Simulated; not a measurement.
Entries from a set of simulations; values are calculated unless marked as measured.

## Lattice dynamics of Ir (Fm-3m, 1 atom in the cell)

Symmetry: Fm-3m, No. 225, cubic system. The conventional cell has a = 3.870 Å, b = 3.870 Å, c = 3.870 Å, α = 90.00°, β = 90.00°, γ = 90.00°. Ir has 12 Ir at 2.74 Å nearest.

```xyz
1
Lattice="0.0000 1.9350 1.9350 1.9350 0.0000 1.9350 1.9350 1.9350 0.0000" Properties=species:S:1:pos:R:3 pbc="T T T"
Ir    0.0000    0.0000    0.0000
```

| Quantity | Value |
| --- | --- |
| method | DFT PBE, scalar-relativistic, plane waves, PAW |
| program | unnamed code |
| settings of one run | cutoff 420 eV, 20×20×20 k-mesh, 4×4×4 q-mesh, Methfessel-Paxton occupations, smearing width 0.2 eV |
| cost | 5 runs, 2.6 min in all on 4 threads of Arm Neoverse V2, shared host (the runs of this entry) |
| notes | The database entry behind the starting cell differs from later determinations by our own check (0.1 to 0.3 % short, probably kX units). With no gap, or one that is small against the smearing, the frequencies hang on the k mesh and the smearing, most of all near Kohn anomalies. Spin-orbit coupling is left out, which can matter for the heavy elements here. These are harmonic frequencies at zero temperature: anharmonic shifts, linewidths and thermal expansion are left out. |
| space group after relaxation (within 0.01 Å) | Fm-3m |
| volume per atom | 14.5 Å³ |
| electronic character | no gap on this mesh |
| lowest mode on the q mesh (acoustic modes at Γ apart) | 83.9 cm⁻¹ |
| highest frequency on the path or at a solved wavevector | 193 cm⁻¹ |
| zero-point energy per atom | 26.4 meV |
| heat capacity at 300 K | 24.0 J/(mol atoms K) |
| vibrational entropy at 300 K | 35.8 J/(mol atoms K) |
| Debye temperature (second moment) | 270 K |
| imaginary modes on the 4×4×4 q mesh | none |

The structure is a minimum as far as tested: no mode is imaginary at the 8 irreducible wavevectors of the 4×4×4 mesh, and the softest away from the acoustic zeros lies at 84 cm⁻¹. With no gap, or one that is small against the smearing, the frequencies hang on the k mesh and the smearing, most of all near Kohn anomalies.

[Logs are printed without paths, hosts, clocks, repeated set-up lines and the standing remarks that a program may print on its own settings, such as how far it seeks lower states.]

[Hosts, paths, dates, database ids (printed as entryN), source tags and the programs' standing remarks are cut or masked in the printed files.]
